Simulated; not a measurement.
# How many bands does the GW gap of Ga2Se3 (Imm2) need?

Aim: see how the G0W0 gap of Ga2Se3 (Imm2) on LDA moves with empty bands and screening cutoff, and what each rung costs.

Method: G0W0 on LDA, plane waves, PAW; PAW set soft_1.

Report form: the programs' logs are mostly left out.

## Step 1: Starting point

It takes space group Imm2 (No. 44, orthorhombic). The conventional cell has a = 3.857 Å, b = 11.667 Å, c = 5.623 Å, α = 90.00°, β = 90.00°, γ = 90.00°. Nearest to Ga lie 4 Se at 2.34 to 2.46 Å. Nearest to Se lie 3 Ga at 2.45 to 2.46 Å. Se has 2 Ga at 2.34 Å nearest. Farther neighbours and most contacts between anions are not listed.

The cell and positions are those that the Materials Project relaxed with its own functionals (PBE, PBE+U or r2SCAN), kept fixed.

## Step 2: 164 empty bands, screening to 69 eV

G0W0 replaces the xc potential by the self-energy, built once from these orbitals. Only a window of levels is corrected, while the sums run over the empty bands that the input names. This step takes PAW set soft_1 files.

The input, input.yaml:

```yaml
crystal:
  lattice:
    - [-1.92872822, 5.83371546, 2.81172783]
    - [1.92872822, -5.83371546, 2.81172783]
    - [1.92872822, 5.83371546, -2.81172783]
  atoms:
    - { symbol: Ga, position: [0.66911762, 0.00901808, 0.66009953] }
    - { symbol: Ga, position: [0.34891855, 0.00901808, 0.33990047] }
    - { symbol: Se, position: [0.3976343, 0.23642511, 0.16120919] }
    - { symbol: Se, position: [0.07521592, 0.23642511, 0.83879081] }
    - { symbol: Se, position: [0.7591136, 0.25911361, 0.5] }
kpoints:
  mp_grid: { grid: [6, 6, 6] }
hamiltonian:
  xc: lda
  pseudopotentials: { kind: paw, paw: { folder: soft_1 }, xc_functional: pbe }
scf:
  occupations: { method: fixed }
gw:
  n_empty_bands: 164
  ecut_chi: 69
  qp_bands: [v2, c2]
  qp_kpoints: band_edges
  screening: { model: contour_deformation }
```

Command:

```sh
$ dft run input.yaml --threads 3 --pin off --max-ram 92160MiB --backend cuda --events-out ev --progress --plain --runs-dir out --devices 1 --max-vram 13GiB
```

It took 82 s on 1 × NVIDIA H100 80GB HBM3 (shared by 6 runs) with 3 threads of AMD EPYC 7R13 (Zen 3), shared host; peak memory 1.8 GiB; 2.3 min of CPU time.

Numbers from this step:

| Property | Result |
| --- | --- |
| bands summed | 201 |
| RPA ε∞ on this mesh (eigenvalues) | 7.574, 7.738, 10.95 |
| plane waves in the screening matrix | 163 |
| q-points in the mesh | 216 |
| G0W0 gap on the mesh | 1.560 eV |
| k of the valence top | -0.5, -0.5, -0.5 |
| k of the conduction bottom | 0, 0, 0 |
| starting gap on the mesh | 0.4105 eV |
| Z at the valence top | 0.7369 |
| Z at the conduction bottom | 0.7734 |
| least direct G0W0 gap on the computed points | 1.683 eV |

The gap on the mesh goes from 0.41 eV to 1.56 eV, a correction of +1.15 eV. Between the two edge states, bare exchange in place of the xc potential would open the gap by 6.38 eV, and correlation takes back 5.23 eV.

## Step 3: 465 empty bands, screening to 138 eV

Another rung: the empty bands reach about as high as the screening cutoff, so the two stay in balance.

Edit input.yaml of step 2 so:

```diff
@@ -19,4 +19,4 @@
 gw:
-  n_empty_bands: 164
-  ecut_chi: 69
+  n_empty_bands: 465
+  ecut_chi: 138
   qp_bands: [v2, c2]
```

The job ended after 5 min (1 × NVIDIA H100 80GB HBM3 (shared by 6 runs) with 3 threads; peak memory 4.2 GiB; 9 min of CPU time).

Numbers from this step:

| Quantity | Value |
| --- | --- |
| bands summed | 502 |
| RPA ε∞ on this mesh (eigenvalues) | 7.562, 7.729, 10.93 |
| plane waves in the screening matrix | 485 |
| q-points in the mesh | 216 |
| G0W0 gap on the mesh | 1.642 eV |
| k of the valence top | -0.5, -0.5, -0.5 |
| k of the conduction bottom | 0, 0, 0 |
| starting gap on the mesh | 0.4105 eV |
| Z at the valence top | 0.7343 |
| Z at the conduction bottom | 0.7723 |
| least direct G0W0 gap on the computed points | 1.760 eV |

Against the run with 6×6×6 mesh, 164 empty bands, screening to 69 eV, PAW set soft_1 files, the gap moves by +0.08 eV.

## Step 4: 1002 empty bands, screening to 230 eV

Edit input.yaml of step 3 so:

```diff
@@ -19,4 +19,4 @@
 gw:
-  n_empty_bands: 465
-  ecut_chi: 138
+  n_empty_bands: 1002
+  ecut_chi: 230.0
   qp_bands: [v2, c2]
```

Wall time 16 min (1 × NVIDIA H100 80GB HBM3 (shared by 6 runs) with 3 threads); peak memory 12 GiB.

Numbers from this step:

* bands summed: 1039
* RPA ε∞ on this mesh (eigenvalues): 7.564, 7.732, 10.93
* plane waves in the screening matrix: 1005
* G0W0 gap on the mesh: 1.543 eV
* k of the valence top: -0.5, -0.5, -0.5
* k of the conduction bottom: 0, 0, 0
* starting gap on the mesh: 0.4105 eV
* least direct G0W0 gap on the computed points: 1.657 eV

Against the run with 6×6×6 mesh, 465 empty bands, screening to 138 eV, PAW set soft_1 files, the gap moves by −0.10 eV.

## Step 5: Changing the k mesh: 4×4×4 mesh, 465 empty bands, screening to 138 eV, PAW set soft_1 files

A second mesh at equal bands and cutoff isolates the sampling error. Bands and cutoff differ from the step before, so it is read against an earlier run that matches them.

Edit input.yaml of step 4 so:

```diff
@@ -12,3 +12,3 @@
 kpoints:
-  mp_grid: { grid: [6, 6, 6] }
+  mp_grid: { grid: [4, 4, 4] }
 hamiltonian:
@@ -19,4 +19,4 @@
 gw:
-  n_empty_bands: 1002
-  ecut_chi: 230.0
+  n_empty_bands: 465
+  ecut_chi: 138
   qp_bands: [v2, c2]
```

Elapsed: 47 s, on 1 × NVIDIA H100 80GB HBM3 (shared by 6 runs) with 3 threads; peak memory 2.2 GiB.

This step gave:

```yaml
bands_summed: 502
rpa_eps_infinity_on_this_mesh_eigenvalues: 8.319, 8.355, 17.39
plane_waves_in_the_screening_matrix: 485
g0w0_gap_on_the_mesh: 1.657 eV
k_of_the_valence_top: -0.5, -0.5, -0.5
k_of_the_conduction_bottom: 0, 0, 0
starting_gap_on_the_mesh: 0.4074 eV
least_direct_g0w0_gap_on_the_computed_points: 1.775 eV
```

Against the run with 6×6×6 mesh, 465 empty bands, screening to 138 eV, PAW set soft_1 files, the gap moves by +0.015 eV.

## Step 6: Side by side

Times are wall times on 1 × NVIDIA H100 80GB HBM3 (shared by 6 runs) with 3 threads of AMD EPYC 7R13 (Zen 3), shared host, good to a factor of about two.

```
 mesh           files            frequency  bands summed  cutoff (eV)  start (eV)  G0W0 (eV)    time  host memory (GiB)
6×6×6  PAW set soft_1  contour deformation           201           69       0.410      1.560    82 s                1.8
6×6×6  PAW set soft_1  contour deformation           502          138       0.410      1.642   5 min                4.2
6×6×6  PAW set soft_1  contour deformation          1039          230       0.410      1.543  16 min                 12
4×4×4  PAW set soft_1  contour deformation           502          138       0.407      1.657    47 s                2.2
```

The parts of the quasiparticle energy at the two band edges (eV; QP = start + Σx + Σc − Vxc):

```
       run               edge  start      Σx     Σc     Vxc     Z    QP
 201 bands        valence top   6.56  -18.05   2.17  -15.62  0.74  6.30
 201 bands  conduction bottom   6.97  -10.71  -3.06  -14.66  0.77  7.86
 502 bands        valence top   6.56  -18.05   1.80  -15.62  0.73  5.94
 502 bands  conduction bottom   6.97  -10.71  -3.35  -14.66  0.77  7.58
1039 bands        valence top   6.56  -18.05   1.69  -15.62  0.73  5.82
1039 bands  conduction bottom   6.97  -10.71  -3.56  -14.66  0.77  7.36
```

## Step 7: Summary of results

```
201 bands, 69 eV   : 1.560 eV
502 bands, 138 eV  : 1.642 eV
1039 bands, 230 eV : 1.543 eV
mesh and start     : 6×6×6, LDA
```

**Reading.** From 201 to 1039 bands the gap moves by −0.02 eV while the time grows 12-fold. Σc changes by −0.49 eV at the valence top and −0.50 eV at the conduction bottom, so the levels themselves move more than the gap between them. The gap turns back along the series, so no limit is drawn from it. On the 4×4×4 mesh in place of 6×6×6 the gap differs by +0.01 eV, of which −0.003 eV is already in the start. The many-body steps are scalar-relativistic: spin-orbit coupling is not in them.

[Paths, hosts, dates, memory and timing lines, banners, echoed tables and standing remarks are left out of the program output.]

[Logs are printed without paths, hosts, clocks, repeated set-up lines and the standing remarks that a program may print on its own settings, such as how far it seeks lower states.]

[Runs of the session that timed out or met a known fault of the program may be left out.]

[Cells called generated may have been cut or substituted from an entry of the Crystallography Open Database or the Materials Project.]

[Hosts, paths, dates, database ids (printed as entryN), source tags and the programs' standing remarks are cut or masked in the printed files.]
